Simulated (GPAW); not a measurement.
## Quasiparticle gap of RbBr (Pm-3m) in GPAW

How does a plane-wave GW calculation on RbBr (Pm-3m) run from the first input to the gap?

Method: LDA and many-body steps on it, plane waves, in GPAW 26.7.0.

**1. Set-up**

Symmetry: Pm-3m, No. 221, cubic system. The conventional cell has a = 4.126 Å, b = 4.126 Å, c = 4.126 Å, α = 90.00°, β = 90.00°, γ = 90.00°. Rb has 8 Br at 3.57 Å nearest. Br has 8 Rb at 3.57 Å nearest. Farther neighbours and most contacts between anions are not listed.

Coordinates:

```
Rb Br
1.0
     4.12608    0.00000    0.00000
     0.00000    4.12608    0.00000
     0.00000    0.00000    4.12608
Rb Br
1 1
Direct
  0.00000 0.00000 0.00000
  0.50000 0.50000 0.50000
```

The cell and positions are those that the Materials Project relaxed with its own functionals (PBE, PBE+U or r2SCAN), kept fixed. This is not the form that RbBr usually takes at ambient conditions.

**2. Ground state**

This step: GPAW 26.7.0; DFT, LDA, plane waves, PAW.

The ground-state density comes first.

The input, run.py:

```python
import json
import numpy as np
from gpaw.mpi import world
from ase import Atoms
from gpaw import GPAW, PW, FermiDirac

atoms = Atoms(['Rb', 'Br'],
    cell=[[4.1260773000, 0.0000000000, 0.0000000000],
      [0.0000000000, 4.1260773000, 0.0000000000],
      [0.0000000000, 0.0000000000, 4.1260773000]],
    scaled_positions=[[0.0000000000, 0.0000000000, 0.0000000000],
      [0.5000000000, 0.5000000000, 0.5000000000]],
    pbc=(True, True, True))
calc = GPAW(mode=PW(450),
    xc='LDA',
    kpts={'size': (6, 6, 6), 'gamma': True},
    occupations=FermiDirac(0.001),
    nbands=-7,
    convergence={'density': 1e-6, 'bands': -3},
    maxiter=100,
    txt='gs.txt')
atoms.calc = calc
res = {'energy': atoms.get_potential_energy()}
kpts = calc.get_ibz_k_points()
res['kpts'] = kpts
res['eigenvalues'] = [calc.get_eigenvalues(kpt=k) for k in range(len(kpts))]
res['n_electrons'] = calc.get_number_of_electrons()
calc.write('gs.gpw')

if world.rank == 0:
    with open('result.json', 'w') as f:
        json.dump(res, f, default=lambda x: x.tolist())
```

Started as:

```
mpirun -n 4 gpaw python run.py
```

Numbers of over 12 decimals in the logs are rounded to 6 here.

Output:

```text
__  _  _
 | _ |_)|_||  |
 |__||  | ||/\| - 26.7.0

Input parameters:
  mode=PW(ecut=450.000000),
  convergence={'density': 1e-06, 'bands': -3},
  kpts=MonkhorstPack(size=(6, 6, 6), gamma=True),
  maxiter=100,
  nbands=-7,
  occupations=Occupations(name='fermi-dirac', width=0.001, fixmagmom=False),
  xc=XC(name='LDA')
  [... matrices ...]
Diagonalizing LCAO Hamiltonian
Converting LCAO to pw mode
    .---------.
   /|         |
  / |         |
 *  |         |
 |  |  Br     |
 |  .---------.
 | /         /
 |/         /
 Rb--------*

Atoms  # Å, Bohr magnetons
|   | symbol |        x |        y |        z |    initial magnetic moments |
| 0 |     Rb | 0.000000 | 0.000000 | 0.000000 | ( 0.0000,  0.0000,  0.0000) |
| 1 |     Br | 2.063039 | 2.063039 | 2.063039 | ( 0.0000,  0.0000,  0.0000) |

Unit cell  # Å
| periodic |        x |        y |        z |  lengths |    angles |
|      yes | 4.126077 | 0.000000 | 0.000000 | 4.126077 | 90.000000 |
|      yes | 0.000000 | 4.126077 | 0.000000 | 4.126077 | 90.000000 |
|      yes | 0.000000 | 0.000000 | 4.126077 | 4.126077 | 90.000000 |

Number of symmetries: 48
Symmetry operations  # r_c * U_cc + t_c -> r_c
|    | kind |            matrix            |
|  0 |  E   |  1, 0, 0,  0, 1, 0,  0, 0, 1 |
|  1 |  σ   |  1, 0, 0,  0, 1, 0,  0, 0,-1 |
|  2 |  σ   |  1, 0, 0,  0, 0, 1,  0, 1, 0 |
|  3 |  C4  |  1, 0, 0,  0, 0, 1,  0,-1, 0 |
|  4 |  C4  |  1, 0, 0,  0, 0,-1,  0, 1, 0 |
|  5 |  σ   |  1, 0, 0,  0, 0,-1,  0,-1, 0 |
|  6 |  σ   |  1, 0, 0,  0,-1, 0,  0, 0, 1 |
|  7 |  C2  |  1, 0, 0,  0,-1, 0,  0, 0,-1 |
|  8 |  σ   |  0, 1, 0,  1, 0, 0,  0, 0, 1 |
|  9 |  C2  |  0, 1, 0,  1, 0, 0,  0, 0,-1 |
| 10 |  C3  |  0, 1, 0,  0, 0, 1,  1, 0, 0 |
| 11 |  S6  |  0, 1, 0,  0, 0, 1, -1, 0, 0 |
| 12 |  S6  |  0, 1, 0,  0, 0,-1,  1, 0, 0 |
| 13 |  C3  |  0, 1, 0,  0, 0,-1, -1, 0, 0 |
| 14 |  C4  |  0, 1, 0, -1, 0, 0,  0, 0, 1 |
| 15 |  S4  |  0, 1, 0, -1, 0, 0,  0, 0,-1 |
| 16 |  C3  |  0, 0, 1,  1, 0, 0,  0, 1, 0 |
| 17 |  S6  |  0, 0, 1,  1, 0, 0,  0,-1, 0 |
| 18 |  σ   |  0, 0, 1,  0, 1, 0,  1, 0, 0 |
| 19 |  C4  |  0, 0, 1,  0, 1, 0, -1, 0, 0 |
| 20 |  C2  |  0, 0, 1,  0,-1, 0,  1, 0, 0 |
| 21 |  S4  |  0, 0, 1,  0,-1, 0, -1, 0, 0 |
| 22 |  S6  |  0, 0, 1, -1, 0, 0,  0, 1, 0 |
| 23 |  C3  |  0, 0, 1, -1, 0, 0,  0,-1, 0 |
| 24 |  S6  |  0, 0,-1,  1, 0, 0,  0, 1, 0 |
| 25 |  C3  |  0, 0,-1,  1, 0, 0,  0,-1, 0 |
| 26 |  C4  |  0, 0,-1,  0, 1, 0,  1, 0, 0 |
| 27 |  σ   |  0, 0,-1,  0, 1, 0, -1, 0, 0 |
| 28 |  S4  |  0, 0,-1,  0,-1, 0,  1, 0, 0 |
| 29 |  C2  |  0, 0,-1,  0,-1, 0, -1, 0, 0 |
| 30 |  C3  |  0, 0,-1, -1, 0, 0,  0, 1, 0 |
| 31 |  S6  |  0, 0,-1, -1, 0, 0,  0,-1, 0 |
| 32 |  C4  |  0,-1, 0,  1, 0, 0,  0, 0, 1 |
| 33 |  S4  |  0,-1, 0,  1, 0, 0,  0, 0,-1 |
| 34 |  S6  |  0,-1, 0,  0, 0, 1,  1, 0, 0 |
| 35 |  C3  |  0,-1, 0,  0, 0, 1, -1, 0, 0 |
| 36 |  C3  |  0,-1, 0,  0, 0,-1,  1, 0, 0 |
| 37 |  S6  |  0,-1, 0,  0, 0,-1, -1, 0, 0 |
| 38 |  σ   |  0,-1, 0, -1, 0, 0,  0, 0, 1 |
| 39 |  C2  |  0,-1, 0, -1, 0, 0,  0, 0,-1 |
| 40 |  σ   | -1, 0, 0,  0, 1, 0,  0, 0, 1 |
| 41 |  C2  | -1, 0, 0,  0, 1, 0,  0, 0,-1 |
| 42 |  C2  | -1, 0, 0,  0, 0, 1,  0, 1, 0 |
| 43 |  S4  | -1, 0, 0,  0, 0, 1,  0,-1, 0 |
| 44 |  S4  | -1, 0, 0,  0, 0,-1,  0, 1, 0 |
| 45 |  C2  | -1, 0, 0,  0, 0,-1,  0,-1, 0 |
| 46 |  C2  | -1, 0, 0,  0,-1, 0,  0, 0, 1 |
| 47 |  i   | -1, 0, 0,  0,-1, 0,  0, 0,-1 |

BZ-sampling:
  Number of BZ points: 216
  Number of IBZ points: 20

  Monkhorst-Pack size: [6, 6, 6]
  Monkhorst-Pack shift: [0.083333, 0.083333, 0.083333]

K-points  # in reciprocal-cell coordinates
|     |                                coordinates |     weight |
|   0 | (  0.00000000,   0.00000000,   0.00000000) | 0.00462963 |
|   1 | (  0.16666667,   0.00000000,   0.00000000) | 0.02777778 |
|   2 | (  0.16666667,   0.16666667,   0.00000000) | 0.05555556 |
|   3 | (  0.16666667,   0.16666667,   0.16666667) | 0.03703704 |
|   4 | (  0.33333333,   0.00000000,   0.00000000) | 0.02777778 |
|   5 | (  0.33333333,   0.16666667,   0.00000000) | 0.11111111 |
|   6 | (  0.33333333,   0.16666667,   0.16666667) | 0.11111111 |
|   7 | (  0.33333333,   0.33333333,   0.00000000) | 0.05555556 |
|   8 | (  0.33333333,   0.33333333,   0.16666667) | 0.11111111 |
|   9 | (  0.33333333,   0.33333333,   0.33333333) | 0.03703704 |
| ... |                                            |            |
|  19 | (  0.50000000,   0.50000000,   0.50000000) | 0.00462963 |

Plane wave coefficients: 1568
Cutoff: 450.000000 eV

Spin-components: 1 (collinear spins)
Bands:           15
Projectors:      10
Spin-degeneracy: 2
Datatype:        complex128

  Storage: CPU
  Wave functions: 7_214_400 bytes (1_803_600 per core)
  Projectors: 10_100_160 bytes (2_525_040 per core)
  [... matrices ...]
Parallelization:
  kpt:    4
  domain: 1
  band:   1

Density:
  Valence electrons: 16.0
  Components: 1
  Grid points: [21 21 21]
  Charge: 0.0  # |e|

Potential:
  Grid points: [21 21 21]

species:
  Rb:
    name:    Rubidium
    Z:       37.0
    valence: 9
    core:    28
    charge:  0.0  # [|e|]
    compensation charges:
      type: gauss
      rc: 0.38  # [Å]
      lmax: 2
    cutoffs:
      filter: 2.43  # [Å]
      core: 1.99  # [Å]
    projectors
    | kind |    occ | energy [eV] | rcut [Å] |
    |   4s |  2.000 |     -31.956 |    1.376 |
    |   5s |  1.000 |      -2.362 |    1.376 |
    |   4p |  6.000 |     -16.035 |    1.270 |
    |    p |        |      11.177 |    1.270 |
    |    d |        |       0.000 |    1.217 |

    Using partial waves for Rb as LCAO basis

  Br:
    name:    Bromine
    Z:       35.0
    valence: 7
    core:    28
    charge:  0.0  # [|e|]
    compensation charges:
      type: gauss
      rc: 0.35  # [Å]
      lmax: 2
    cutoffs:
      filter: 1.98  # [Å]
      core: 2.38  # [Å]
    projectors
    | kind |    occ | energy [eV] | rcut [Å] |
    |   4s |  2.000 |     -20.306 |    1.111 |
    |   4p |  5.000 |      -8.003 |    1.111 |
    |    s |        |       6.906 |    1.111 |
    |    p |        |      19.208 |    1.111 |
    |    d |        |       0.000 |    1.111 |

    Using partial waves for Br as LCAO basis

Reference energy: -151819.301099  # eV

eigensolver:
  PPCG
  Converge bands: -3
  niter=2

density mixing:
  MSR1-Mixer
  Pratt-step length: 0.05
  Maximum mixing coefficient: 0.75
  Old densities: 10
  SVD Regularization: 0.005
  Good broyden scale: 1.0
  Trust region scale: 1.0
  Backstep threshold: 4.0
  History deletion threshold: 6.0
  Fourier metric: weight=20.0, sigma=0.015

occupation numbers:
  Fermi-Dirac:
    width: 0.0010  # eV

poisson solver:
  ecut: 3600.000000  # eV

xc functional:
  name: None

Initialization done in: 0.977 s

convergence criteria:
- Maximum integral of absolute [dens]ity change: 1e-06 electrons / valence electron
- Maximum [total energy] change in last 3 cyles: 0.0005 eV / valence electron
- Maximum integral of absolute [eigenst]ate change: 4e-08 eV^2 / valence electron
maximum number of iterations: 100

SCF iterations
|iter     |     time |      energy | eigst |  dens |
|iter:   1|  |   -6.844946 | +1.39 |       |
|iter:   2|  |   -6.809018 | +0.30 | -1.34 |
|iter:   3|  |   -6.646416 | -0.74 | -1.37 |
|iter:   4|  |   -6.641874 | -1.51 | -1.78 |
|iter:   5|  |   -6.641514c| -2.03 | -2.21 |
|iter:   6|  |   -6.641524c| -3.98 | -3.00 |
|iter:   7|  |   -6.641525c| -5.06 | -3.58 |
|iter:   8|  |   -6.641525c| -6.13 | -4.43 |
|iter:   9|  |   -6.641525c| -7.09 | -5.64 |
|iter:  10|  |   -6.641525c| -8.01c| -6.02c|

Converged in 10 steps
SCF loop duration: 2.114 s (0.211 s/step)
Energy contributions relative to reference atoms: (reference = -151819.301099)
  [... matrices ...]
Energy contributions:
  Kinetic:           5.938774
  Coulomb:          -5.868926
  Zero:             -0.051160
  External:          0.000000
  Xc:               -6.660214
  Entropy:          -0.000000
  Spinorbit:         0.000000
  ----------------------------
  Free energy:      -6.641525
  Extrapolated:     -6.641525

dipole moment: (-15.700909, -15.700909, -15.700909)  # |e|*Ang

Fermi level: 2.541
Eigenvalues  # (at kpt = [0.000, 0.000, 0.000])
| band index |      eig [eV] | occ [0-2] |
|          0 |       -24.062 |     2.000 |
|          1 |       -11.728 |     2.000 |
|          2 |        -8.055 |     2.000 |
|          3 |        -8.055 |     2.000 |
|          4 |        -8.055 |     2.000 |
|          5 |         0.793 |     2.000 |
|          6 |         0.793 |     2.000 |
|          7 |         0.793 |     2.000 |
|          8 |         4.630 |     0.000 |
|          9 |         6.270 |     0.000 |
|         10 |         6.270 |     0.000 |
|         11 |        10.780 |     0.000 |
|         12 |        10.780 |     0.000 |
|         13 |        10.780 |     0.000 |
|         14 |        13.531 |     0.000 |

Gap: 3.678 eV
Transition (v -> c):
  (s=0, k=16, n=7, [0.50, 0.50, 0.00]) -> (s=0, k=0, n=8, [0.00, 0.00, 0.00])
Direct/indirect transitions are different
Direct gap: 3.837 eV
Transition at: (s=0, k=0, n=7, [0.00, 0.00, 0.00])
# Writing to gs.gpw (mode='')
  [... matrices ...]
```

It took 4.7 s on 4 MPI ranks of Arm Neoverse V1, shared host; peak memory 0.69 GiB.

This step gave:

| Quantity | Value |
| --- | --- |
| total energy | -6.642 eV |
| gap | 3.678 eV |
| k of the valence top | 0.5, 0.5, 0 |
| k of the conduction bottom | 0, 0, 0 |
| least direct gap | 3.837 eV |

The gap is indirect, with the least direct gap 0.16 eV higher.

**3. Empty states on the mesh, 4×4×4 mesh, 169 bands**

The sums over transitions need many empty states on a uniform mesh; this step solves for them.

The input, run.py:

```python
import json
import numpy as np
from gpaw.mpi import world
from gpaw import GPAW

calc = GPAW('gs.gpw').fixed_density(kpts={'size': (4, 4, 4), 'gamma': True},
    parallel={'domain': 1, 'band': 1},
    txt='nscf.txt')
calc.diagonalize_full_hamiltonian(nbands=169)
calc.write('full.gpw', mode='all')
res = {}
kpts = calc.get_ibz_k_points()
res['kpts'] = kpts
res['eigenvalues'] = [calc.get_eigenvalues(kpt=k) for k in range(len(kpts))]
res['n_electrons'] = calc.get_number_of_electrons()

if world.rank == 0:
    with open('result.json', 'w') as f:
        json.dump(res, f, default=lambda x: x.tolist())
```

Started as:

```
mpirun -n 4 gpaw python run.py
```

Output:

```text
Diagonalizing LCAO Hamiltonian
Converting LCAO to pw mode
convergence criteria:
- Maximum integral of absolute [eigenst]ate change: 4e-08 eV^2 / valence electron
maximum number of iterations: 100

SCF iterations
|iter     |     time |      energy | eigst |  dens |
|iter:   1|  |             | +1.37 |       |
|iter:   2|  |             | +0.20 |       |
|iter:   3|  |             | -0.89 |       |
[...]
|iter:   8|  |             | -6.37 |       |
|iter:   9|  |             | -7.27 |       |
|iter:  10|  |             | -7.76c|       |
SCF steps: 10
  __  _  _
 | _ |_)|_||  |
 |__||  | ||/\| - 26.7.0

Input parameters:
  mode=PW(ecut=450.000000),
  convergence={'density': 1e-06, 'bands': -3},
  gpts=array([21, 21, 21]),
  kpts=MonkhorstPack(size=(4, 4, 4), gamma=True),
  maxiter=100,
  nbands=15,
  occupations=Occupations(name='fermi-dirac', width=0.001, fixmagmom=False),
  parallel={'domain': 1, 'band': 1},
  xc=XC(name='LDA')
Matrix size: 1514x1514
# Writing to full.gpw (mode='all')
  [... matrices ...]

timing:  # [seconds]
  Total: 12.133  # ━━━━━━━━━━━━━━━━━━━━━━━━━━━━━━━━━━━━━━━━━━━━━━━━━━━━━━━━━━
```

The job ended after 16 s (4 MPI ranks; peak memory 1.4 GiB).

Numbers from this step:

* gap: 3.678 eV
* k of the valence top: 0.5, 0.5, 0
* k of the conduction bottom: 0, 0, 0
* least direct gap: 3.837 eV
* k points computed: 10
* lowest point of the top converged band, above the valence top: 92.5571 eV

On this mesh the gap is 3.678 eV.

**4. Screening and self-energy, 4×4×4 mesh, 159 bands, screening to 100 eV**

G0W0 replaces the xc potential by the self-energy, built once from these orbitals. Only a window of levels is corrected, while the sums run over the empty bands that the input names.

This step: G0W0 on LDA, plane waves, PAW.

The input, run.py:

```python
import json
import numpy as np
from gpaw.mpi import world
from gpaw.response.g0w0 import G0W0

gw = G0W0('full.gpw',
    filename='gw',
    kpts=[0, 7],
    bands=(6, 10),
    ecut=100,
    nbands=159,
    integrate_gamma='WS',
    ppa=True)
gw.calculate()
res = {mode: {k: v for k, v in r.items() if k != 'sigma_eskwn'}
       for mode, r in gw.all_results.items()}

if world.rank == 0:
    with open('result.json', 'w') as f:
        json.dump(res, f, default=lambda x: x.tolist())
```

Started as:

```
mpirun -n 4 gpaw python run.py
```

Output:

```text
Using integrator: PointIntegrator
FrequencyGridDescriptor(from 0.000+0.000j to 0.000+27.211j eV, 2 points)
Nonperiodic BCs:  [False False False]
Using integrator: PointIntegrator
FrequencyGridDescriptor(from 0.000+0.000j to 0.000+27.211j eV, 2 points)
Nonperiodic BCs:  [False False False]
  ___  _ _ _
 |   || | | |
 | | || | | |
 |__ ||_____|
 |___|

BZ k-points: Symmetries present (total): 48

  [... matrices ...]
64 k-points: 4 x 4 x 4 Monkhorst-Pack grid + [1/8,1/8,1/8]
10 k-points in the irreducible part of the Brillouin zone
       k-points in crystal coordinates                weights
   0:     0.00000000    0.00000000    0.00000000          1/64
   1:     0.25000000    0.00000000    0.00000000          6/64
   2:     0.25000000    0.25000000    0.00000000         12/64
   3:     0.25000000    0.25000000    0.25000000          8/64
   4:     0.50000000    0.00000000    0.00000000          3/64
   5:     0.50000000    0.25000000    0.00000000         12/64
   6:     0.50000000    0.25000000    0.25000000         12/64
   7:     0.50000000    0.50000000    0.00000000          3/64
   8:     0.50000000    0.50000000    0.25000000          6/64
   9:     0.50000000    0.50000000    0.50000000          1/64

Distributing spins, k-points and bands (1 x 2 x 4) over 4 processes
Number of blocks: 1

Quasi particle states:
k-points (IBZ indices): [0, 7]
Band range: (6, 10)
  [... matrices ...]
Computational parameters:
Plane wave cut-off: 100 eV
Number of bands: 159
Coulomb cutoff: None
Broadening: 0.1 eV

fxc modes: GW
Kernel: RPA
Using Godby-Needs plasmon-pole approximation:
  Fitting energy: i*E0, E0 = 1.000 Hartree
Summing all q:

Calculating screened Coulomb potential
No Coulomb truncation
FrequencyGridDescriptor(from 0.000+0.000j to 0.000+27.211j eV, 2 points)
Removing empty qpoint cache files...

Calculating chi0 body with:
    Ground state adapter containing:
    Number of spins: 1
    Number of kpoints: 64
    Number of irreducible kpoints: 10
    Number of completely occupied states: 8
    Number of partially occupied states: 8
    Occupied states memory: 1.130493 M / cpu

    Linear response parametrization:
    q_c: [0.0, 0.0, 0.0]
    Number of frequency points: 2
    Planewave cutoff: 100.0
    Number of bands: 159
    Number of planewaves: 171
    Broadening (eta): 1e-06
    comm.size: 4
    kncomm.size: 4
    blockcomm.size: 1

    Memory estimate of potentially large arrays:
        chi0_wGG: 0.892365 M / cpu
Integrating chi0 body.

Symmetries of q_c:
    Direct symmetries (Uq -> q): 48
    Indirect symmetries (TUq -> q): 0
In total 48 allowed symmetries.

  [... matrices ...]
10 groups of equivalent kpoints. 84.375% reduction.

Integral kind: response function
Integrating chi0 head and wings.

Symmetries of q_c:
    Direct symmetries (Uq -> q): 48
    Indirect symmetries (TUq -> q): 0
In total 48 allowed symmetries.

  [... matrices ...]
10 groups of equivalent kpoints. 84.375% reduction.

Integral kind: response function wings

Calculating chi0 body with:
    Ground state adapter containing:
    Number of spins: 1
    Number of kpoints: 64
    Number of irreducible kpoints: 10
    Number of completely occupied states: 8
    Number of partially occupied states: 8
    Occupied states memory: 1.130493 M / cpu

    Linear response parametrization:
[... the further q-points ...]

Results:
f:      Occupation numbers
eps:     KS-eigenvalues [eV]
vxc:     KS vxc [eV]
exx:     Exact exchange [eV]
sigma:   Self-energies [eV]
dsigma:  Self-energy derivatives
Z:       Renormalization factors
qp:      QP-energies [eV]

k-point 0 (0): (0.000, 0.000, 0.000)                GW
band       f     eps     vxc     exx   sigma  dsigma       Z      qp
                                                                   GW
   6   1.000   0.793 -15.922 -19.452   1.875  -0.230   0.813  -0.553
   7   1.000   0.793 -15.922 -19.452   1.875  -0.230   0.813  -0.553
   8   0.000   4.630  -9.734  -5.298  -3.128  -0.160   0.862   5.758
   9   0.000   6.270  -8.355  -3.809  -3.161  -0.159   0.862   7.464

k-point 1 (7): (0.500, 0.500, 0.000)                GW
band       f     eps     vxc     exx   sigma  dsigma       Z      qp
                                                                   GW
   6   1.000  -0.127 -14.884 -18.740   2.026  -0.238   0.808  -1.606
   7   1.000   0.952 -16.061 -19.559   1.861  -0.229   0.813  -0.380
   8   0.000   5.945  -8.598  -4.060  -3.196  -0.159   0.863   7.104
   9   0.000   6.911  -9.490  -4.752  -3.201  -0.163   0.860   8.233
```

Elapsed: 41 s, on 4 MPI ranks; peak memory 1.2 GiB.

This step gave:

| Property | Result |
| --- | --- |
| G0W0 gap on the points computed | 6.138 eV |
| least direct G0W0 gap on the computed points | 6.311 eV |
| Z at the valence top | 0.8134 |
| Z at the conduction bottom | 0.8622 |
| starting gap on the mesh | 3.678 eV |
| k of the valence top | 0.5, 0.5, 0 |
| k of the conduction bottom | 0, 0, 0 |

The gap on the mesh goes from 3.68 eV to 6.14 eV, a correction of +2.46 eV.

Limits: finite bands, cutoff and mesh; no spin-orbit coupling; coarse k mesh. v1 is the top filled band, c1 the lowest empty one. The levels before and after the correction (eV, zero at the valence-band top of each column):

|  | conduction bottom | valence top |
| --- | --- | --- |
| Kohn-Sham | 3.68 | 0.00 |
| G0W0 | 6.14 | 0.00 |

|  | level | energy (eV) |
| --- | --- | --- |
| Kohn-Sham | Γ v2-v1 | -0.158 |
| Kohn-Sham | Γ c1 | 3.678 |
| Kohn-Sham | Γ c2 | 5.319 |
| Kohn-Sham | (0.5 0.5 0) v2 | -1.079 |
| Kohn-Sham | (0.5 0.5 0) v1 | 0.000 |
| Kohn-Sham | (0.5 0.5 0) c1 | 4.994 |
| Kohn-Sham | (0.5 0.5 0) c2 | 5.960 |
| G0W0 | Γ v2-v1 | -0.173 |
| G0W0 | Γ c1 | 6.138 |
| G0W0 | Γ c2 | 7.844 |
| G0W0 | (0.5 0.5 0) v2 | -1.226 |
| G0W0 | (0.5 0.5 0) v1 | 0.000 |
| G0W0 | (0.5 0.5 0) c1 | 7.484 |
| G0W0 | (0.5 0.5 0) c2 | 8.613 |

**5. Where the time went**

Times are wall times on 4 MPI ranks of Arm Neoverse V1, shared host, good to a factor of about two.

| step | time | share | memory (GiB) |
| --- | --- | --- | --- |
| ground state | 4.7 s | 8 % | 0.69 |
| empty states on the mesh | 16 s | 26 % | 1.4 |
| screening and self-energy | 41 s | 66 % | 1.2 |

**6. Results**

| Property | Result |
| --- | --- |
| LDA gap | 3.68 eV, indirect |
| G0W0 gap on the mesh | 6.14 eV |
| GW settings | 4×4×4 mesh, 159 bands, screening to 100 eV, Godby-Needs plasmon pole |
| known limits | not at the basis limit; no spin-orbit coupling; coarse k mesh |

G0W0 moves the gap on the mesh from 3.68 eV to 6.14 eV (+2.46 eV), with Z of 0.81 and 0.86 at the edges. Only 2 of the mesh's irreducible points were corrected, so a valley elsewhere could overtake. The dearest step here is «screening and self-energy». Bands and cutoff are finite, so the gap is not at the basis limit. The miss can reach some tenths of an eV and take either sign; the mesh is an error of its own. These stock PAW sets were not made for GW; the filled d or f shell of Br lies in the frozen core, which bears on start and correction. In the G0W0 run levels were corrected at 2 k points alone, so a gap called «on the mesh» is the least over those, and an edge elsewhere would be missed. The 4×4×4 mesh is coarse for this cell, which bears on the long-range parts of exchange and screening. The many-body steps are scalar-relativistic: spin-orbit coupling is not in them.

[Paths, hosts, dates, memory and timing lines, banners, echoed tables and standing remarks are left out of the program output.]

[Logs are printed without paths, hosts, clocks, repeated set-up lines and the standing remarks that a program may print on its own settings, such as how far it seeks lower states.]

[Runs of the session that timed out or met a known fault of the program may be left out.]

[Hosts, paths, dates, database ids (printed as entryN), source tags and the programs' standing remarks are cut or masked in the printed files.]
